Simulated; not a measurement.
# Quasi-harmonic thermodynamics of Mg3Sb2 (P-3m1), part 2 of 2

How much does Mg3Sb2 expand with temperature?

DFT LDA, scalar-relativistic, plane waves, PAW; PAW set soft_1.

So far. Step 2 (Probe on a coarse mesh): The start is under -2.0 GPa at this level and looks like an insulator or semiconductor on this mesh. Step 4 (Relaxing to small residual forces and stress): The residual pressure is 0.0047 GPa, small enough for phonons. The relaxed cell has a = 4.499, c = 7.116 Å (conventional setting).

The database entry behind the starting cell differs from later determinations by our own check (about 0.5 % long), so it need not match the best structure at ambient conditions.

## Step 5: Relaxing at another setting

The functional, the potentials or the cutoff change, so the crystal is relaxed again at the new setting.

File input.yaml:

```yaml
crystal:
  lattice:
    - [4.4986178841, 0.0, 0.0]
    - [-2.2493089421, 3.8959173695, 0.0]
    - [0.0, 0.0, 7.115756609]
  atoms:
    - { symbol: Mg, position: [0.3333333333, 0.6666666667, 0.6322699665] }
    - { symbol: Mg, position: [0.6666666667, 0.3333333333, 0.3677300335] }
    - { symbol: Mg, position: [0.0, 0.0, 0.0] }
    - { symbol: Sb, position: [0.3333333333, 0.6666666667, 0.2246025596] }
    - { symbol: Sb, position: [0.6666666667, 0.3333333333, 0.7753974404] }
kpoints:
  mp_grid: { grid: [10, 10, 6] }
hamiltonian:
  xc: lda
  pseudopotentials: { kind: paw, paw: { folder: soft_1 }, xc_functional: pbe }
scf:
  occupations: { method: gaussian, width: 0.01 }
  lower_state_search: "off"
output:
  forces: true
  stress: true
  eigenvalues: true
basis:
  ecutwfc: 550.0
relax:
  adjacent_minimum: "off"
  f_tol: 0.001
  max_steps: 60
  cell: { stress_tol: 0.01 }
```

On the command line:

```console
$ dft run input.yaml --threads 8 --pin off --max-ram 16384MiB --backend cpu --events-out ev --progress --plain --runs-dir out
```

Numbers of over 12 decimals in the logs are rounded to 6 here.

The log of the run:

```text
[...]
Crystal: 5 atoms, lattice volume = 124.712 Å³
Basis set: ecut = 550 eV, 3681 PW (Γ)
Bands: 36, of which v1, the nominal top of the filled ones, is band 30 counted from 1 (29 counted from 0)
Symmetry: 12 space group operations
[...]
k-points: 72 of 600
[...]
cell:  # Å, volume = 124.7125 Å³
    - [4.498618, 2.886755075288732e-11, 0.0]
    - [-2.249309, 3.895917, 0.0]
    - [0.0, 0.0, 7.115756609]
  atoms:
    - { symbol: Mg, position: [0.333333, 0.666667, 0.6322699665] }
    - { symbol: Mg, position: [0.666667, 0.333333, 0.3677300335] }
    - { symbol: Mg, position: [0.0, 0.0, 0.0] }
    - { symbol: Sb, position: [0.333333, 0.666667, 0.224603] }
    - { symbol: Sb, position: [0.666667, 0.333333, 0.7753974404] }
[key lines of the parts left out:]
SCF converged after 6 iterations
Free energy (F): -18378.609528 eV
Fermi energy:    7.790296 eV
P = ⅓ Tr σ = 0.0033 GPa (0.033 kbar)
```

It took 6.5 s on 8 threads of Arm Neoverse V2, shared host; peak memory 0.8 GiB.

Little changed from the start: no atom moved by 0.005 Å and no cell edge by 0.1 %.

Numbers from this step:

```
pressure : 0.003307 GPa
```

The residual pressure is 0.0033 GPa, small enough for phonons.

## Step 6: The quasi-harmonic study

The study relaxes the crystal at several strains, solves the phonons on some of them and minimises the free energy at each temperature (static energy, vibrations, the electrons in a metal, and PV under a set pressure); the q-mesh sets how far the force constants reach.

input.yaml, as its differences from that of step 5:

```diff
@@ -20,4 +20,2 @@
 output:
-  forces: true
-  stress: true
   eigenvalues: true
@@ -25,6 +23,6 @@
   ecutwfc: 550.0
-relax:
-  adjacent_minimum: "off"
-  f_tol: 0.001
-  max_steps: 60
-  cell: { stress_tol: 0.01 }
+phonons:
+  method: dfpt
+  qmesh: [2, 2, 1]
+  temperatures: { t_max: 800.0, t_step: 50 }
+  thermal_expansion: {}
```

The log of the run:

```text
[...]
Crystal: 5 atoms, lattice volume = 124.712 Å³
Basis set: ecut = 550 eV, 3681 PW (Γ), exchange–correlation on 72×72×120 points (8 copies of the dense FFT grid, shifted against one another)
Bands: 36, of which v1, the nominal top of the filled ones, is band 30 counted from 1 (29 counted from 0)
Symmetry: 12 space group operations
[...]
k-points: 72 of 600
[...]
SCF iter   1: F=—  HF=-18378.849531 eV  |F-HF|=—  |Δ(HF+E_count)|=         —  Δρ=2.78e-2  dr2=1.22e0  ethr=3.10e-3  ⟨swp⟩=8.3  Hψ=12573  notcnv=0
[...]
SCF iter  10: F=-18378.609529 eV  HF=-18378.609529 eV  |F-HF|=1.09e-11  |Δ(HF+E_count)|=  9.09e-11  Δρ=1.45e-7  dr2=2.39e-11  ethr=1.00e-12  ⟨swp⟩=11.8  Hψ=12989  notcnv=0
SCF 1 converged in 10 iterations: F = -18378.609529 eV  dr2 = 2.39e-11
[...]
relax step   1: F+E_penalty+E_count = -18378.60952876 eV  Δ(F+E_penalty+E_count) = +0.000e0 eV  max|allowed force component| = 9.173e-4 eV/Å  Δτ_max = 0.0000 Å  (10 SCF iters, accepted)
[...]
SCF iter   5: F=-18378.609529 eV  HF=-18378.609529 eV  |F-HF|=7.28e-12  |Δ(HF+E_count)|=  3.64e-12  Δρ=5.64e-8  dr2=7.28e-12  ethr=1.00e-12  ⟨swp⟩=4.0  Hψ=8496  notcnv=0
SCF 2 converged in 5 iterations: F = -18378.609529 eV  dr2 = 7.28e-12
relax step   2: F+E_penalty+E_count = -18378.60952881 eV  Δ(F+E_penalty+E_count) = -4.902e-8 eV  max|allowed force component| = 8.065e-4 eV/Å  Δτ_max = 0.0003 Å  (5 SCF iters, accepted)
SCF iter   1: F=—  HF=-18378.609529 eV  |F-HF|=—  |Δ(HF+E_count)|=         —  Δρ=4.36e-6  dr2=2.00e-8  ethr=2.66e-10  ⟨swp⟩=3.1  Hψ=5187  notcnv=0
[...]
SCF iter   4: F=-18378.609529 eV  HF=-18378.609529 eV  |F-HF|=7.28e-12  |Δ(HF+E_count)|=  3.64e-12  Δρ=6.38e-8  dr2=1.25e-11  ethr=1.00e-12  ⟨swp⟩=7.7  Hψ=11056  notcnv=0
SCF 3 converged in 4 iterations: F = -18378.609529 eV  dr2 = 1.25e-11
relax step   3: F+E_penalty+E_count = -18378.60952891 eV  Δ(F+E_penalty+E_count) = -1.011e-7 eV  max|allowed force component| = 3.869e-5 eV/Å  Δτ_max = 0.0001 Å  (4 SCF iters, accepted)
SCF iter   1: F=—  HF=-18378.609529 eV  |F-HF|=—  |Δ(HF+E_count)|=         —  Δρ=2.77e-7  dr2=1.54e-10  ethr=1.18e-12  ⟨swp⟩=3.2  Hψ=7436  notcnv=0
SCF iter   2: F=-18378.609529 eV  HF=-18378.609529 eV  |F-HF|=7.28e-12  |Δ(HF+E_count)|=  3.27e-11  Δρ=1.46e-7  dr2=2.73e-11  ethr=1.00e-12  ⟨swp⟩=3.9  Hψ=10053  notcnv=0
SCF 4 converged in 2 iterations: F = -18378.609529 eV  dr2 = 2.73e-11
relax step   4: F+E_penalty+E_count = -18378.60952891 eV  Δ(F+E_penalty+E_count) = -3.383e-10 eV  max|allowed force component| = 8.814e-6 eV/Å  Δτ_max = 0.0000 Å  (2 SCF iters, accepted)
SCF converged after 2 iterations
Free energy (F): -18378.609529 eV
[...]
Internal energy: -18378.609529 eV  (E = F + TS)
E sigma→0 (E₀):  -18378.609529 eV
Fermi energy:    7.790303 eV
[...]
--- Stress (GPa, compression-positive) ---
        0.003232      -0.000000      -0.000000
       -0.000000       0.003232       0.000000
       -0.000000      -0.000000       0.000654
  P = ⅓ Tr σ = 0.0024 GPa (0.024 kbar)
--- Band table (eV; the first three rows and the last of 72) ---
  k-point 0: bands = [... 26 lower, 6.5754, 7.3103, 7.3103, 7.7334, 8.9317, 8.9717, 10.8146, 10.8146, ... 2 higher]
  k-point 1: bands = [... 26 lower, 6.6210, 6.9377, 7.2598, 7.2598, 9.0456, 9.4864, 10.6746, 10.6746, ... 2 higher]
  k-point 2: bands = [... 26 lower, 6.7488, 6.7488, 7.1204, 7.1204, 9.2655, 9.8096, 10.5086, 10.5086, ... 2 higher]
  k-point 71: bands = [... 26 lower, 3.7547, 4.3561, 6.6409, 6.6729, 9.4510, 9.5182, 10.3517, 10.4554, ... 2 higher]
── thermal expansion: 5 new cells, 5 in all ──
thermal expansion: relaxation of cell 2
thermal expansion: relaxation of cell 3
thermal expansion: relaxation of cell 4
thermal expansion: relaxation of cell 5
── thermal expansion: 3 new cells, 8 in all ──
thermal expansion: relaxation of cell 6
thermal expansion: electrons of cell 6
thermal expansion: phonons of cell 6
WARN: thermal expansion, phonons of cell 6: eigensolver did not converge (k=4): 1 band(s) unlocked after 20 sweeps at ethr=2.14e-12 eV (storage-precision floor; scheduled 1.00e-12 eV) (lowest unlocked band 35, counted from 0; max residual 2.04e-5 eV among the unlocked bands, 2.04e-5 eV over every band)
thermal expansion: relaxation of cell 7
thermal expansion: relaxation of cell 8
thermal expansion: electrons of cell 1
thermal expansion: electrons of cell 2
thermal expansion: electrons of cell 3
thermal expansion: electrons of cell 4
thermal expansion: electrons of cell 5
thermal expansion: electrons of cell 7
thermal expansion: electrons of cell 8
thermal expansion: phonons of cell 7
[...]
thermal expansion: phonons of cell 8
[...]
── thermal expansion: 10 new cells, 18 in all ──
thermal expansion: relaxation of cell 9
thermal expansion: relaxation of cell 10
thermal expansion: relaxation of cell 11
thermal expansion: relaxation of cell 12
thermal expansion: relaxation of cell 13
thermal expansion: relaxation of cell 14
thermal expansion: relaxation of cell 15
thermal expansion: relaxation of cell 16
thermal expansion: relaxation of cell 17
thermal expansion: relaxation of cell 18
thermal expansion: electrons of cell 9
thermal expansion: electrons of cell 10
thermal expansion: electrons of cell 11
thermal expansion: electrons of cell 12
thermal expansion: electrons of cell 13
thermal expansion: electrons of cell 14
thermal expansion: electrons of cell 15
thermal expansion: electrons of cell 16
thermal expansion: electrons of cell 17
thermal expansion: electrons of cell 18
thermal expansion: phonons of cell 9
[...]
thermal expansion: phonons of cell 10
[...]
thermal expansion: phonons of cell 11
[...]
thermal expansion: phonons of cell 12
[...]
thermal expansion: phonons of cell 13
[...]
WARN: thermal expansion: eigensolver_not_converged in the phonons of 8 cells: 6, 7, 8, 9, 10, 11, 12, 13
WARN: thermal expansion: phonon_interpolation_lacks_dipole_term in the phonons of 8 cells: 6, 7, 8, 9, 10, 11, 12, 13
--- Relaxed structure (4 steps of the walk, 4 accepted, 0 SCFs on fresh bases) ---
  F+E_penalty+E_count = -18378.60952891 eV   max|allowed force component| = 8.814e-6 eV/Å
  atoms:
    - { symbol: Mg, position: [0.333333, 0.666667, 0.632260] }
    - { symbol: Mg, position: [0.666667, 0.333333, 0.367740] }
    - { symbol: Mg, position: [0, 0, 0.0] }
    - { symbol: Sb, position: [0.333333, 0.666667, 0.224582] }
    - { symbol: Sb, position: [0.666667, 0.333333, 0.775418] }
--- Thermal expansion: 18 cells in 3 rounds, 0 GPa ---
  no lower state was looked for at cell 6: scf.lower_state_search: off
  without vibrations: a 4.49874, b 4.49874, c 7.11570 Å, V 124.7183 Å³, B 47.67 GPa
  at 0 K: a 4.50830, b 4.50830, c 7.12948 Å, V 125.4914 Å³, B 46.75 GPa
  zero-point expansion: a +0.213, b +0.213, c +0.194, V +0.620 %
      T/K        a/Å        b/Å        c/Å       V/Å³ | expansion of a, b, c, V (1e-6/K)   | that of V in the mean from 25 °C | C_P, C_V (J/mol K of the cell) | B_T, B_S (GPa)
     0.00    4.50830    4.50830    7.12948   125.4914 |    0.00    0.00    0.00    0.00 |   39.68 |     0.000     0.000 |    46.75    46.75
   100.00    4.51018    4.51018    7.13578   125.7072 |   10.22   10.22   17.09   37.53 |   51.13 |    84.848    84.358 |    45.96    46.22
   200.00    4.51621    4.51621    7.15002   126.2948 |   15.46   15.46   21.81   52.73 |   56.07 |   113.269   111.395 |    44.31    45.06
   298.15    4.52359    4.52359    7.16613   126.9937 |   17.66   17.66   23.97   59.28 |       - |   121.871   118.470 |    42.44    43.66
   350.00    4.52784    4.52784    7.17524   127.3942 |   18.58   18.58   25.01   62.17 |   60.83 |   124.485   120.192 |    41.36    42.84
   450.00    4.53666    4.53666    7.19398   128.2249 |   20.34   20.34   27.24   67.92 |   63.84 |   128.337   122.072 |    39.09    41.09
   550.00    4.54633    4.54633    7.21459   129.1412 |   22.31   22.31   30.12   74.75 |   67.14 |   131.823   123.093 |    36.52    39.11
   650.00    4.55702    4.55702    7.23772   130.1651 |   24.75   24.75   34.14   83.64 |   70.98 |   135.734   123.751 |    33.62    36.87
   750.00    4.56901    4.56901    7.26449   131.3350 |   27.99   27.99   40.10   96.08 |   75.66 |   140.830   124.252 |    30.28    34.31
   800.00    4.57565    4.57565    7.27980   131.9941 |   30.09   30.09   44.28  104.47 |   78.46 |   144.184   124.476 |    28.40    32.89
  stiffness (GPa) against the strains that keep the symmetry, 3 along the crystal's axis
    without vibrations: C11 + C12 122.87, C13 24.36, C33 87.15
  the static fit leaves 0.000 meV an atom of the energies and, of the stresses, 0.000 GPa of each cell's largest along a strain (root mean squares over the cells), whose Pulay part it has at -0.003 GPa
  vibrations' free energy: its fit leaves 0.0033 meV an atom at the most
  the electrons' free energy at temperature is in it; its fit leaves 0.0007 meV an atom at the most
  free energies summed between the sampled wave vectors
  estimated error of the fitted expansion in any direction: up to 6.321e-6/K, at 800 K (an estimate, not a bound: it was exceeded on models of known expansion)
  by sums over the sampled wave vectors an expansion of the volume parts by up to 3.36e-6/K
  by a static energy of one degree less an expansion of the volume parts by up to 0.11e-6/K
  the FFT grids of the static calculations differ: 36 × 36 × 54, 36 × 36 × 60
  band gaps on the cells' k-points are 0.020 to 0.202 eV
  eigensolver_not_converged in the phonons of 8 cells: 6, 7, 8, 9, 10, 11, 12, 13
  phonon_interpolation_lacks_dipole_term in the phonons of 8 cells: 6, 7, 8, 9, 10, 11, 12, 13
```

It took 48 min on 8 threads; peak memory 4 GiB.

This step gave:

```
pressure                                         : 0.002372 GPa
volume expansion coefficient at 298 K            : 59.28 1e-6/K
C_P at 298 K                                     : 24.37 J/mol-atom/K
entropy at 298 K                                 : 37.66 J/mol-atom/K
isothermal bulk modulus at 298 K                 : 42.44 GPa
Grüneisen parameter at 298 K                     : 1.624
volume at 298 K                                  : 25.40 Å³/atom
principal linear expansion coefficients at 298 K : 17.66, 17.66, 23.97 1e-6/K
```

Strained cells of the study; zero-point energy where phonons were solved; the pressures are stresses at a fixed cutoff and can carry an offset from the finite basis. Expansion cells, by row:

| cell | \|a\| (Å) | \|b\| (Å) | \|c\| (Å) | V (Å³/atom) | E - E_lowest (meV/atom) | pressure, compression positive (GPa) | gap (eV) | zero-point energy (meV/atom) |
| --- | --- | --- | --- | --- | --- | --- | --- | --- |
| 1 | 4.499 | 4.499 | 7.116 | 24.94 | 0 | 0 | 0.1153 | - |
| 2 | 4.535 | 4.535 | 7.173 | 25.55 | 2.08 | -1.086 | 0.09158 | - |
| 3 | 4.463 | 4.463 | 7.059 | 24.35 | 2.175 | 1.203 | 0.1378 | - |
| 4 | 4.477 | 4.477 | 7.186 | 24.94 | 0.758 | 0.041 | 0.202 | - |
| 5 | 4.521 | 4.521 | 7.046 | 24.94 | 0.732 | -0.033 | 0.02893 | - |
| 6 | 4.499 | 4.499 | 7.116 | 24.95 | 0 | -0.013 | 0.1143 | 28.39 |
| 7 | 4.522 | 4.522 | 7.151 | 25.33 | 0.848 | -0.705 | 0.09962 | 27.71 |
| 8 | 4.488 | 4.488 | 7.151 | 24.95 | 0.183 | 0.007 | 0.1577 | 28.42 |
| 9 | 4.543 | 4.543 | 7.211 | 25.78 | 3.912 | -1.457 | 0.1021 | 26.91 |
| 10 | 4.565 | 4.565 | 7.26 | 26.2 | 8.654 | -2.103 | 0.09424 | 26.17 |
| 11 | 4.587 | 4.587 | 7.308 | 26.63 | 15.16 | -2.702 | 0.08538 | 25.43 |
| 12 | 4.556 | 4.556 | 7.181 | 25.82 | 4.409 | -1.544 | 0.06069 | 26.81 |
| 13 | 4.573 | 4.573 | 7.34 | 26.59 | 14.75 | -2.62 | 0.1244 | 25.52 |
| 14 | 4.455 | 4.455 | 7.045 | 24.21 | 3.36 | 1.511 | 0.1423 | - |
| 15 | 4.477 | 4.477 | 7.08 | 24.58 | 0.819 | 0.725 | 0.1286 | - |
| 16 | 4.619 | 4.619 | 7.379 | 27.27 | 27.54 | -3.49 | 0.07088 | - |
| 17 | 4.516 | 4.516 | 7.274 | 25.69 | 4.08 | -1.275 | 0.1859 | - |
| 18 | 4.57 | 4.57 | 7.15 | 25.86 | 5.282 | -1.628 | 0.01996 | - |

Quasi-harmonic; a, b, c are the run's own cell vectors. Expansion, by row:

| T (K) | a (Å) | b (Å) | c (Å) | alpha (deg) | beta (deg) | gamma (deg) | cell volume (Å³/cell) | alpha_a (1e-6/K) | alpha_b (1e-6/K) | alpha_c (1e-6/K) | alpha_V (1e-6/K) | C_P (J/mol-atom/K) | C_V (J/mol-atom/K) | S (J/mol-atom/K) | B_T (GPa) | B_S (GPa) | Grueneisen | extrapolation | fit error (1e-6/K) |
| --- | --- | --- | --- | --- | --- | --- | --- | --- | --- | --- | --- | --- | --- | --- | --- | --- | --- | --- | --- |
| 0 | 4.508 | 4.508 | 7.129 | 90 | 90 | 120 | 125.5 | 0 | 0 | 0 | 0 | 0 | 0 | 0 | 46.75 | 46.75 | - | 0 | 0 |
| 50 | 4.509 | 4.509 | 7.131 | 90 | 90 | 120 | 125.5 | 3.81 | 3.81 | 9.5 | 17.12 | 8.952 | 8.941 | 5.311 | 46.58 | 46.63 | 1.348 | 0 | 0.54 |
| 100 | 4.51 | 4.51 | 7.136 | 90 | 90 | 120 | 125.7 | 10.22 | 10.22 | 17.09 | 37.53 | 16.97 | 16.87 | 14.28 | 45.96 | 46.22 | 1.548 | 0 | 0.62 |
| 150 | 4.513 | 4.513 | 7.143 | 90 | 90 | 120 | 126 | 13.6 | 13.6 | 20.16 | 47.35 | 20.78 | 20.55 | 21.98 | 45.17 | 45.68 | 1.579 | 0 | 0.65 |
| 200 | 4.516 | 4.516 | 7.15 | 90 | 90 | 120 | 126.3 | 15.46 | 15.46 | 21.81 | 52.73 | 22.65 | 22.28 | 28.24 | 44.31 | 45.06 | 1.595 | 0 | 0.67 |
| 250 | 4.52 | 4.52 | 7.158 | 90 | 90 | 120 | 126.6 | 16.7 | 16.7 | 22.98 | 56.39 | 23.71 | 23.18 | 33.42 | 43.39 | 44.37 | 1.61 | 0 | 0.73 |
| 298.1 | 4.524 | 4.524 | 7.166 | 90 | 90 | 120 | 127 | 17.66 | 17.66 | 23.97 | 59.28 | 24.37 | 23.69 | 37.66 | 42.44 | 43.66 | 1.624 | 0 | 0.83 |
| 300 | 4.524 | 4.524 | 7.166 | 90 | 90 | 120 | 127 | 17.69 | 17.69 | 24 | 59.39 | 24.39 | 23.71 | 37.81 | 42.4 | 43.63 | 1.625 | 0 | 0.84 |
| 350 | 4.528 | 4.528 | 7.175 | 90 | 90 | 120 | 127.4 | 18.58 | 18.58 | 25.01 | 62.17 | 24.9 | 24.04 | 41.61 | 41.36 | 42.84 | 1.641 | 0 | 0.92 |
| 400 | 4.532 | 4.532 | 7.184 | 90 | 90 | 120 | 127.8 | 19.45 | 19.45 | 26.07 | 64.96 | 25.3 | 24.26 | 44.96 | 40.26 | 41.99 | 1.659 | 0 | 1.01 |
| 450 | 4.537 | 4.537 | 7.194 | 90 | 90 | 120 | 128.2 | 20.34 | 20.34 | 27.24 | 67.92 | 25.67 | 24.41 | 47.96 | 39.09 | 41.09 | 1.679 | 0 | 1.1 |
| 500 | 4.541 | 4.541 | 7.204 | 90 | 90 | 120 | 128.7 | 21.28 | 21.28 | 28.58 | 71.14 | 26.01 | 24.53 | 50.68 | 37.84 | 40.13 | 1.701 | 0 | 1.17 |
| 550 | 4.546 | 4.546 | 7.215 | 90 | 90 | 120 | 129.1 | 22.31 | 22.31 | 30.12 | 74.75 | 26.36 | 24.62 | 53.18 | 36.52 | 39.11 | 1.725 | 0 | 1.29 |
| 600 | 4.552 | 4.552 | 7.226 | 90 | 90 | 120 | 129.6 | 23.46 | 23.46 | 31.95 | 78.87 | 26.74 | 24.69 | 55.49 | 35.12 | 38.03 | 1.751 | 0 | 1.53 |
| 650 | 4.557 | 4.557 | 7.238 | 90 | 90 | 120 | 130.2 | 24.75 | 24.75 | 34.14 | 83.64 | 27.15 | 24.75 | 57.65 | 33.62 | 36.87 | 1.781 | 0 | 1.9 |
| 700 | 4.563 | 4.563 | 7.251 | 90 | 90 | 120 | 130.7 | 26.24 | 26.24 | 36.8 | 89.28 | 27.61 | 24.8 | 59.67 | 32.01 | 35.64 | 1.814 | 0 | 2.36 |
| 750 | 4.569 | 4.569 | 7.264 | 90 | 90 | 120 | 131.3 | 27.99 | 27.99 | 40.1 | 96.08 | 28.17 | 24.85 | 61.6 | 30.28 | 34.31 | 1.852 | 0 | 3.32 |
| 800 | 4.576 | 4.576 | 7.28 | 90 | 90 | 120 | 132 | 30.09 | 30.09 | 44.28 | 104.5 | 28.84 | 24.89 | 63.44 | 28.4 | 32.89 | 1.894 | 0 | 6.32 |

The expansion coefficient by temperature; values in 1e-6/K:

| temperature (K) | volume | principal 1 | principal 3 |
| --- | --- | --- | --- |
| 0 | 0 | 0 | 0 |
| 50 | 17.1 | 3.81 | 9.5 |
| 100 | 37.5 | 10.2 | 17.1 |
| 150 | 47.4 | 13.6 | 20.2 |
| 200 | 52.7 | 15.5 | 21.8 |
| 250 | 56.4 | 16.7 | 23.0 |
| 298 | 59.3 | 17.7 | 24.0 |
| 300 | 59.4 | 17.7 | 24 |
| 350 | 62.2 | 18.6 | 25.0 |
| 400 | 65.0 | 19.4 | 26.1 |
| 450 | 67.9 | 20.3 | 27.2 |
| 500 | 71.1 | 21.3 | 28.6 |
| 550 | 74.8 | 22.3 | 30.1 |
| 600 | 78.9 | 23.5 | 31.9 |
| 650 | 83.6 | 24.8 | 34.1 |
| 700 | 89.3 | 26.2 | 36.8 |
| 750 | 96.1 | 28.0 | 40.1 |
| 800 | 104 | 30.1 | 44.3 |

At 298 K the volume expansion is 59.3 × 10⁻⁶/K and B_T is 42.4 GPa.

## Step 7: What came out

```yaml
settings_of_these_figures: LDA, 550 eV, k 10×10×6, q 2×2×1
volume_expansion_coefficient_at_298_k: 59.28 1e-6/K
c_p_at_298_k: 24.37 J/mol-atom/K
entropy_at_298_k: 37.66 J/mol-atom/K
isothermal_bulk_modulus_at_298_k: 42.44 GPa
grueneisen_parameter_at_298_k: 1.624
volume_at_298_k: 25.40 Å³/atom
principal_linear_expansion_coefficients_at_298_k: 17.66, 17.66, 23.97 1e-6/K
```

**Reading.** Near room temperature Mg3Sb2 expands by 59.3 × 10⁻⁶/K in volume by LDA, with C_P = 24.4 J/(mol K) per mole of atoms and B_T = 42.4 GPa. The expansion is anisotropic: the principal values at 298 K run from 17.7 to 24.0 × 10⁻⁶/K. At some temperatures (first at 800 K) the program's own estimate of the fit error is large against the linear coefficients, so those rows are unreliable. Between 298.15 and 800 K the bulk modulus falls by 33 % and the Grüneisen parameter grows; in this range the quasi-harmonic approximation, which lacks anharmonicity at fixed volume, tends to overshoot. C_P at room temperature is 98 % of the classical 3R an atom; C_V is 95 %, and the rest is expansion work. The log notes that a few bands missed the eigensolver's threshold in the phonon runs. The program warned that the phonons of some cells were interpolated without the dipole term. The PAW files were made for PBE and are used here under another functional, for which the program regenerates the frozen cores.

[Logs are printed without paths, hosts, clocks, repeated set-up lines and the standing remarks that a program may print on its own settings, such as how far it seeks lower states.]

[Hosts, paths, dates, database ids (printed as entryN), source tags and the programs' standing remarks are cut or masked in the printed files.]

[A step with changed settings may run another functional than the one named; its input shows which.]
